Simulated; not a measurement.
## C_B (+1) in a 54-atom cell of BP (F-43m)

Aim: the structure, spin and electronic states of C_B in BP (F-43m) with charge +1. The model is a cell of 54 host atoms with 1 B taken out and 1 C put in.

Method: plane-wave PAW DFT, r2SCAN; relaxation and single points of a defect supercell at fixed charge in a uniform background.

### Step 1. The starting structure

The cell holds 54 atoms: 26 B, 27 P and 1 C. Cell: a = 9.623 Å, b = 9.623 Å, c = 9.623 Å, α = 60.0°, β = 60.0°, γ = 60.0°. It derives from BP (space group F-43m). Nearest the centre at fractional (0.667, 0.333, 0.667): C47 at 0.00 Å, P22 at 1.96 Å, P24 at 1.96 Å, P40 at 1.96 Å, P28 at 1.96 Å, B41 at 3.21 Å, B53 at 3.21 Å, B35 at 3.21 Å. The cell carries charge +1.

As a file:

```xyz
54
Lattice="0.0000 6.8046 6.8046 6.8046 0.0000 6.8046 6.8046 6.8046 0.0000" Properties=species:S:1:pos:R:3 pbc="T T T"
B     0.0000    0.0000    0.0000
P     3.4023    3.4023    3.4023
B     2.2682    2.2682    0.0000
P     5.6705    5.6705    3.4023
B     4.5364    4.5364    0.0000
P     7.9386    7.9386    3.4023
B     2.2682    0.0000    2.2682
P     5.6705    3.4023    5.6705
B     4.5364    2.2682    2.2682
P     7.9386    5.6705    5.6705
B     6.8046    4.5364    2.2682
P    10.2068    7.9386    5.6705
B     4.5364    0.0000    4.5364
P     7.9386    3.4023    7.9386
B     6.8046    2.2682    4.5364
P    10.2068    5.6705    7.9386
B     9.0727    4.5364    4.5364
P    12.4750    7.9386    7.9386
B     0.0000    2.2682    2.2682
P     3.4023    5.6705    5.6705
B     2.2682    4.5364    2.2682
P     5.6705    7.9386    5.6705
B     4.5364    6.8046    2.2682
P     7.9386   10.2068    5.6705
B     2.2682    2.2682    4.5364
P     5.6705    5.6705    7.9386
B     4.5364    4.5364    4.5364
P     7.9386    7.9386    7.9386
B     6.8046    6.8046    4.5364
P    10.2068   10.2068    7.9386
B     4.5364    2.2682    6.8046
P     7.9386    5.6705   10.2068
B     6.8046    4.5364    6.8046
P    10.2068    7.9386   10.2068
B     9.0727    6.8046    6.8046
P    12.4750   10.2068   10.2068
B     0.0000    4.5364    4.5364
P     3.4023    7.9386    7.9386
B     2.2682    6.8046    4.5364
P     5.6705   10.2068    7.9386
B     4.5364    9.0727    4.5364
P     7.9386   12.4750    7.9386
B     2.2682    4.5364    6.8046
P     5.6705    7.9386   10.2068
B     4.5364    6.8046    6.8046
P     7.9386   10.2068   10.2068
C     6.8046    9.0727    6.8046
P    10.2068   12.4750   10.2068
B     4.5364    4.5364    9.0727
P     7.9386    7.9386   12.4750
B     6.8046    6.8046    9.0727
P    10.2068   10.2068   12.4750
B     9.0727    9.0727    9.0727
P    12.4750   12.4750   12.4750
```

Screening for the image-charge correction: ε∞ = 9.31, ε0 = 9.42, computed on the host (DFPT, PBEsol, on the r2SCAN cell), and a cell off the functional's own equilibrium shifts the ionic part.

The cell's shortest repeat is 9.6 Å.

### Step 2. Relaxing the atoms, r2SCAN

Each atom starts 0.05 Å or so off its site in a random direction: a symmetric start keeps its symmetry, and would miss off-centre moves and Jahn–Teller distortions. Forces are taken on a 2×2×2 shifted mesh. The cell holds 1 electron fewer than the neutral one, with a uniform background that keeps it neutral on the whole.

File qp1.relax/input.yaml:

```yaml
crystal:
  lattice:
    - [0.0, 2.26818541, 2.26818541]
    - [2.26818541, 0.0, 2.26818541]
    - [2.26818541, 2.26818541, 0.0]
  atoms:
    - { symbol: B, position: [0.0, 0.0, 0.0] }
    - { symbol: P, position: [0.75, 0.75, 0.75] }
  supercell: [3, 3, 3]
  defects: [{ substitution: { at: 46, symbol: C } }]
total_charge: 1
basis:
  ecutwfc: 500
  xc_grid: 2
hamiltonian:
  xc: r2scan
  pseudopotentials: { kind: paw, paw: { folder: soft_1 } }
kpoints:
  mp_grid: { grid: [2, 2, 2], shift: [0.5, 0.5, 0.5] }
scf:
  occupations: { method: fixed }
  max_iter: 60
output:
  forces: true
  charged_corrections: { epsilon: 9.31, static_epsilon: 9.42 }
relax:
  f_tol: 0.02
  max_steps: 80
  random_displacement: { amplitude: 0.05, seed: 2301 }
checkpoint:
  write: "../qp1.relax.run"
  compress: false
  write_wavefunctions: true
  write_every: 100000
```

Run with:

```
dft run input.yaml --threads 4 --pin off --max-ram 7536MiB --backend cpu --events-out ev --progress --plain --runs-dir out
```

Numbers of over 12 decimals in the logs are rounded to 6 here.

The log of the run:

```text
[... repeated set-up lines and file paths are left out, and long positions are rounded to six places ...]
Engine: dft, x86_64-unknown-linux-gnu
Pseudopotentials: kind: paw
Pseudopotential: B, paw, valence charge 3, recommended cutoff 500 eV (meta_gga), soft_1/B.paw
Pseudopotential: P, paw, valence charge 5, recommended cutoff 500 eV (meta_gga), soft_1/P.paw
Pseudopotential: C, paw, valence charge 4, recommended cutoff 500 eV (meta_gga), soft_1/C.paw
Functional definition: r2SCAN
  parameter k0 = 0.174
  parameter k1 = 0.065
  parameter a1 = 4.9479
  exchange = r2scan_x(k0 = k0, k1 = k1, a1 = a1)
  correlation = r2scan_c
Crystal: 54 atoms, lattice volume = 630.129 Å³
Basis set: ecut = 500 eV, 16049 PW (Γ), exchange–correlation on 144×144×144 points (8 copies of the dense FFT grid, shifted against one another)
Bands: 162, of which v1, the nominal top of the filled ones, is band 108 counted from 1 (107 counted from 0)
Symmetry: 1 space group operations
k-points: 4 of 8 (time reversal used)
Non-local potential: B, projectors of the file, l = 0: 2, l = 1: 2, l = 2: 1
Non-local potential: P, projectors of the file, l = 0: 2, l = 1: 2, l = 2: 1
Non-local potential: C, projectors of the file, l = 0: 2, l = 1: 2, l = 2: 1
PAW form: soft (Blöchl's): semilocal exchange-correlation on the pseudo side does not see the compensation charge
PAW frozen core: B, regenerated for the run's functional (the file was generated under x = pbe(κ = 0.804, μ = 0.219515), c = pbe(β = 0.066725))
PAW frozen core: P, regenerated for the run's functional (the file was generated under x = pbe(κ = 0.804, μ = 0.219515), c = pbe(β = 0.066725))
PAW frozen core: C, regenerated for the run's functional (the file was generated under x = pbe(κ = 0.804, μ = 0.219515), c = pbe(β = 0.066725))
PAW one-centre angular grid: B, 302 points (default); XC on 223 of its mesh's 2233 points in the sphere
PAW one-centre angular grid: P, 302 points (default); XC on 160 Gauss nodes
PAW one-centre angular grid: C, 302 points (default); XC on 219 of its mesh's 2255 points in the sphere
Initial density: superposition of atomic densities (chi_scale 0.1, normalization cell, long waves kept (reshape's long-wave potential 0.12 eV rms))
Initial wavefunctions: pseudopotential atomic-orbital guess
Functional: x = r2scan, c = r2scan; τ floored in thin density (d = 2e-4 eV/Å³)
SCF iter   1: F=—  HF=-24864.334673 eV  |F-HF|=—  |Δ(HF+E_count)|=         —  Δρ=8.78e-2  dr2=5.68e1  dr2_τ=5.75e0  ethr=3.10e-3  ⟨swp⟩=5.8  Hψ=2323  notcnv=0  defer=195
preconditioner: auto → Resta (q_TF=auto, 2.282 Å⁻¹)  ε∞=4.4  [insulator: Δε(μ)=2.212 eV  Ē_g=11.710 eV  n_scr=136 (ndim 8)  ℏωp=21.7 eV  f_vac=0.000  ε∞_Penn≈4.4]
SCF iter   2: F=—  HF=-24853.261105 eV  |F-HF|=—  |Δ(HF+E_count)|=    1.11e1  Δρ=4.35e-2  dr2=1.19e1  dr2_τ=2.60e-1  ethr=3.10e-3  ⟨swp⟩=3.0  Hψ=1161  notcnv=0  defer=200
SCF iter   3: F=—  HF=-24852.024358 eV  |F-HF|=—  |Δ(HF+E_count)|=    1.24e0  Δρ=9.03e-3  dr2=5.49e-1  dr2_τ=1.79e-2  ethr=3.10e-3  ⟨swp⟩=3.2  Hψ=800  notcnv=0  defer=207
SCF iter   4: F=—  HF=-24852.053033 eV  |F-HF|=—  |Δ(HF+E_count)|=   2.87e-2  Δρ=1.54e-3  dr2=1.07e-2  dr2_τ=6.84e-4  ethr=2.54e-4  ⟨swp⟩=3.2  Hψ=1093  notcnv=0  defer=207
SCF iter   5: F=—  HF=-24852.057452 eV  |F-HF|=—  |Δ(HF+E_count)|=   4.42e-3  Δρ=2.57e-4  dr2=4.83e-4  dr2_τ=3.23e-5  ethr=4.94e-6  ⟨swp⟩=3.8  Hψ=1148  notcnv=0  defer=208
SCF iter   6: F=—  HF=-24852.057322 eV  |F-HF|=—  |Δ(HF+E_count)|=   1.31e-4  Δρ=5.70e-5  dr2=2.48e-5  dr2_τ=2.13e-6  ethr=2.24e-7  ⟨swp⟩=2.0  Hψ=954  notcnv=0  defer=208
SCF iter   7: F=-24852.057320 eV  HF=-24852.057321 eV  |F-HF|=1.20e-6  |Δ(HF+E_count)|=   1.93e-7  Δρ=1.61e-5  dr2=2.03e-6  dr2_τ=2.03e-7  ethr=4.63e-9  ⟨swp⟩=5.0  Hψ=2194  notcnv=0
SCF 1 converged in 7 iterations: F = -24852.057320 eV  dr2 = 2.03e-6
  greatest PAW one-centre occupation: 0.764 electrons in one spin orbital (limit 2), on the P atom at site 19 (counted from 0), in its partial waves of l = 0
relax step   1: F+E_penalty+E_count = -24852.05732011 eV  Δ(F+E_penalty+E_count) = +0.000e0 eV  max|allowed force component| = 1.561e0 eV/Å  Δτ_max = 0.0000 Å  (7 SCF iters, dr2 threshold 1.00e-5 eV, accepted)
[... the SCF cycles and remarks between the steps are left out from here to the last step ...]
relax step   2: F+E_penalty+E_count = -24853.16310924 eV  Δ(F+E_penalty+E_count) = -1.106e0 eV  max|allowed force component| = 9.416e-1 eV/Å  Δτ_max = 0.0657 Å  (5 SCF iters, dr2 threshold 1.00e-4 eV, accepted)
relax step   3: F+E_penalty+E_count = -24853.47781607 eV  Δ(F+E_penalty+E_count) = -3.147e-1 eV  max|allowed force component| = 2.713e-2 eV/Å  Δτ_max = 0.0457 Å  (4 SCF iters, dr2 threshold 5.54e-5 eV, accepted)
relax step   4: F+E_penalty+E_count = -24853.47782417 eV  Δ(F+E_penalty+E_count) = -8.093e-6 eV  max|allowed force component| = 2.740e-2 eV/Å  Δτ_max = 0.0000 Å  (4 SCF iters, accepted)
SCF iter   1: F=—  HF=-24853.478214 eV  |F-HF|=—  |Δ(HF+E_count)|=         —  Δρ=9.87e-5  dr2=4.91e-5  dr2_τ=2.44e-5  ethr=4.75e-7  ⟨swp⟩=4.0  Hψ=1289  notcnv=0  defer=207
SCF iter   2: F=—  HF=-24853.478019 eV  |F-HF|=—  |Δ(HF+E_count)|=   1.95e-4  Δρ=5.49e-5  dr2=1.31e-5  dr2_τ=1.34e-7  ethr=2.27e-8  ⟨swp⟩=2.0  Hψ=849  notcnv=0  defer=207
SCF iter   3: F=—  HF=-24853.478018 eV  |F-HF|=—  |Δ(HF+E_count)|=   1.05e-7  Δρ=8.57e-6  dr2=3.54e-7  dr2_τ=4.84e-8  ethr=6.08e-9  ⟨swp⟩=2.0  Hψ=750  notcnv=0  defer=207
SCF iter   4: F=-24853.478019 eV  HF=-24853.478019 eV  |F-HF|=6.35e-9  |Δ(HF+E_count)|=   5.17e-8  Δρ=2.10e-6  dr2=3.10e-8  dr2_τ=2.72e-9  ethr=4.63e-11  ⟨swp⟩=5.0  Hψ=2242  notcnv=0
SCF 5 converged in 4 iterations: F = -24853.478019 eV  dr2 = 3.10e-8
relax step   5: F+E_penalty+E_count = -24853.47801852 eV  Δ(F+E_penalty+E_count) = -1.944e-4 eV  max|allowed force component| = 6.564e-3 eV/Å  Δτ_max = 0.0015 Å  (4 SCF iters, accepted)
NSCF: frozen V_eff on 4 k-points
the band table was solved once a step of the walk had ended and its energy, with any forces and stress, was formed, with the checks that follow a solve (3944 applications of the Hamiltonian). They found nothing against the state; [...]
iter 1 solved again at ethr=1.43e-11 eV; its pass at ethr=3.10e-3 eV (dr2=3.10e-8 eV) is discarded
SCF iter   1: F=—  HF=-24853.478019 eV  |F-HF|=—  |Δ(HF+E_count)|=         —  Δρ=2.10e-6  dr2=3.10e-8  dr2_τ=2.72e-9  ethr=1.43e-11  ⟨swp⟩=1.0  Hψ=1812  notcnv=0
SCF iter   2: F=-24853.478019 eV  HF=-24853.478019 eV  |F-HF|=2.94e-9  |Δ(HF+E_count)|=   1.34e-9  Δρ=1.16e-6  dr2=7.02e-9  dr2_τ=3.27e-10  ethr=1.43e-11  ⟨swp⟩=4.0  Hψ=1754  notcnv=0
SCF 6 converged in 2 iterations: F = -24853.478019 eV  dr2 = 7.02e-9
NSCF: frozen V_eff on 4 k-points
the band table was solved once a step of the walk had ended and its energy, with any forces and stress, was formed, with the checks that follow a solve (2489 applications of the Hamiltonian). They found nothing against the state; [...]
SCF converged after 2 iterations
Free energy (F): -24853.478019 eV
Harris-Foulkes:  -24853.478019 eV  (|F-HF|=2.94e-9)
Internal energy: -24853.478019 eV  (E = F + TS)
E sigma→0 (E₀):  -24853.478019 eV
Fermi energy:    8.972862 eV
--- Per-component energies (eV) ---
  E_band       = 501.613651
  E_kinetic    = 3272.906940
  E_local      = -1703.560668  (includes V_loc(G=0)·N_el)
  E_nonlocal   = 1059.187354
  E_hartree    = 482.798937
  E_xc         = -2742.402259
  E_vxc        = -2947.077838  (∫ρ·V_xc dr)
  E_paw        = -17451.992095  (= ΣΔE_a)
  E_vpaw       = -279.431127  (= ΣTr[D̂ρ^β])
  E_aug_tail   = 0.000009  (compensation charges beyond the density's cutoff)
  E_vtau       = 133.990867  (kinetic-family band-sum trace: ∫τ·v_τ [+ j·A + Jᵃ·Aᵃ] dr)
  E_ewald      = -7767.459224
  E_core_change = -2.957012  (= ΣΔE_core)
  E_smearing   = -0.000000  (= −TS)
  E_closure    = -0.000000  (closes the sum)
  E_deformation_potential = 16.225077  (in the stress; not in F)
  Σ components = -24853.478019   (vs F -24853.478019, Δ=0.00e0)
--- Forces (eV/Å), atoms counted from 1 ---
  atom   1  B      0.00032532     0.00106701     0.00081019
  atom   2  P     -0.00010452    -0.00041249    -0.00022784
  [... 19 atoms left out ...]
  atom  22  P     -0.00238941    -0.00229498    -0.00180793
  [... 1 atom left out ...]
  atom  24  P     -0.00465186    -0.00487090     0.00082050
  atom  25  B      0.00128983     0.00115571    -0.00001312
  [... 2 atoms left out ...]
  atom  28  P     -0.00389184     0.00224362    -0.00434357
  atom  29  B      0.00207660     0.00121403     0.00029707
  [... 5 atoms left out ...]
  atom  35  B      0.00133726     0.00039506    -0.00133788
  [... 4 atoms left out ...]
  atom  40  P      0.00275345    -0.00564651    -0.00501908
  atom  41  B      0.00110628     0.00251954     0.00099704
  [... 3 atoms left out ...]
  atom  45  B      0.00034933     0.00025770     0.00132639
  [... 1 atom left out ...]
  atom  47  C      0.00439626     0.00509993     0.00663150
  [... 7 atoms left out ...]
  max |Σ_I F_I| component: 3.67e-3 eV/Å
--- Charged-cell corrections in eV (Makov–Payne, q = +1.000 e, ε = 9.420) ---
  F (periodic)     = -24853.478019  (uncorrected; the corrections below are reported, never added to it)
  E_corr1          = +0.257494  (monopole, q²α_M/2εL)
  F Makov-Payne    = -24853.220524  (F + E_corr1; no measured alignment; for a localised charge, not one spread in a band: unchecked)
  no potential alignment in this run, which stands beside a crystal: run the host's input off dft write-host-input, and read the two finished runs by dft place-levels (neither reads a slab, a wire or a sheet, whose cell leaves a vacuum)
--- Band table (eV) ---
  k-point 0: bands = ["-7.4049", "-6.3724", "-5.6769", "-5.2208", [... 154 left out ...] "15.2447", "15.5459", "15.6693", "15.6694"]
  k-point 1: bands = ["-7.3007", "-6.3595", "-6.0085", "-5.6610", [... 154 left out ...] "15.4817", "15.6295", "15.6747", "15.7270"]
  [... further k-points left out ...]
--- Relaxed structure (5 steps of the walk, 5 accepted, 0 SCFs on fresh bases) ---
  F+E_penalty+E_count = -24853.47801852 eV   max|allowed force component| = 6.564e-3 eV/Å
  atoms:
    - { symbol: B, position: [-0.000275, -0.000440, 0.000546] }
    - { symbol: P, position: [0.250183, 0.249026, 0.250991] }
    [... 19 atoms left out ...]
    - { symbol: P, position: [0.583980, 0.250640, 0.584808] }
    [... 1 atom left out ...]
    - { symbol: P, position: [0.584028, 0.250685, 0.913912] }
    - { symbol: B, position: [0.332885, 0.334084, -0.001703] }
    [... 2 atoms left out ...]
    - { symbol: P, position: [0.584031, 0.579748, 0.584847] }
    - { symbol: B, position: [0.332842, 0.334095, 0.668248] }
    [... 5 atoms left out ...]
    - { symbol: B, position: [0.332894, 0.664150, 0.668234] }
    [... 4 atoms left out ...]
    - { symbol: P, position: [0.913097, 0.250686, 0.584846] }
    - { symbol: B, position: [0.667431, -0.000498, 0.668254] }
    [... 3 atoms left out ...]
    - { symbol: B, position: [0.667437, 0.334094, 0.333669] }
    [... 1 atom left out ...]
    - { symbol: C, position: [0.666253, 0.332914, 0.667090] }
    [... 7 atoms left out ...]
```

Wall time 1.8 min (4 threads of Intel Xeon Platinum 8259CL at 2.50GHz (Skylake/Cascade Lake), shared host); peak memory 3 GiB.

Step by step:

| step | energy less that of the first step (eV) | largest force component (eV/Å) |
| --- | --- | --- |
| 1 | 0.0000 | 1.5611 |
| 2 | -1.1058 | 0.9416 |
| 3 | -1.4205 | 0.0271 |
| 4 | -1.4205 | 0.0274 |
| 5 | -1.4207 | 0.0066 |

The atoms that moved most (Å, from the sites as typed, ahead of the random displacement, the mean shift of all atoms taken out):

| atom | dx | dy | dz | length |
| --- | --- | --- | --- | --- |
| P28 | -0.015 | 0.015 | -0.014 | 0.025 |
| P24 | -0.015 | -0.014 | 0.015 | 0.025 |
| P40 | 0.015 | -0.014 | -0.014 | 0.025 |
| P22 | 0.014 | 0.014 | 0.014 | 0.024 |
| B45 | 0.007 | 0.007 | 0.016 | 0.018 |
| B41 | 0.007 | 0.016 | 0.007 | 0.018 |
| B29 | 0.016 | 0.007 | 0.007 | 0.018 |
| B43 | -0.007 | -0.007 | 0.016 | 0.018 |

The largest force component ends at 0.0066 eV/Å, within the tolerance of 0.02 eV/Å. The energy fell by 1.42 eV, counted from the randomly displaced start.

Neighbours of C47 at the end:

| atom | distance (Å) |
| --- | --- |
| P24 | 1.939 |
| P22 | 1.939 |
| P28 | 1.939 |
| P40 | 1.940 |
| B45 | 3.197 |
| B41 | 3.197 |
| B29 | 3.197 |
| B25 | 3.198 |
| B5 | 3.198 |
| B37 | 3.198 |
| B35 | 3.198 |
| B51 | 3.198 |
| B9 | 3.198 |
| B43 | 3.199 |
| B11 | 3.199 |
| B53 | 3.199 |

[end of part 1 of 2]

[Logs are printed without paths, hosts, clocks, repeated set-up lines and the standing remarks that a program may print on its own settings, such as how far it seeks lower states.]

[Hosts, paths, dates, database ids (printed as entryN), source tags and the programs' standing remarks are cut or masked in the printed files.]

[A defect's name tells the site on which it was built; relaxed atoms can leave that site.]

[For some hosts the program warned that the k-mesh of the response run may be too coarse for force constants and the static dielectric constant; such warnings are not shown here.]
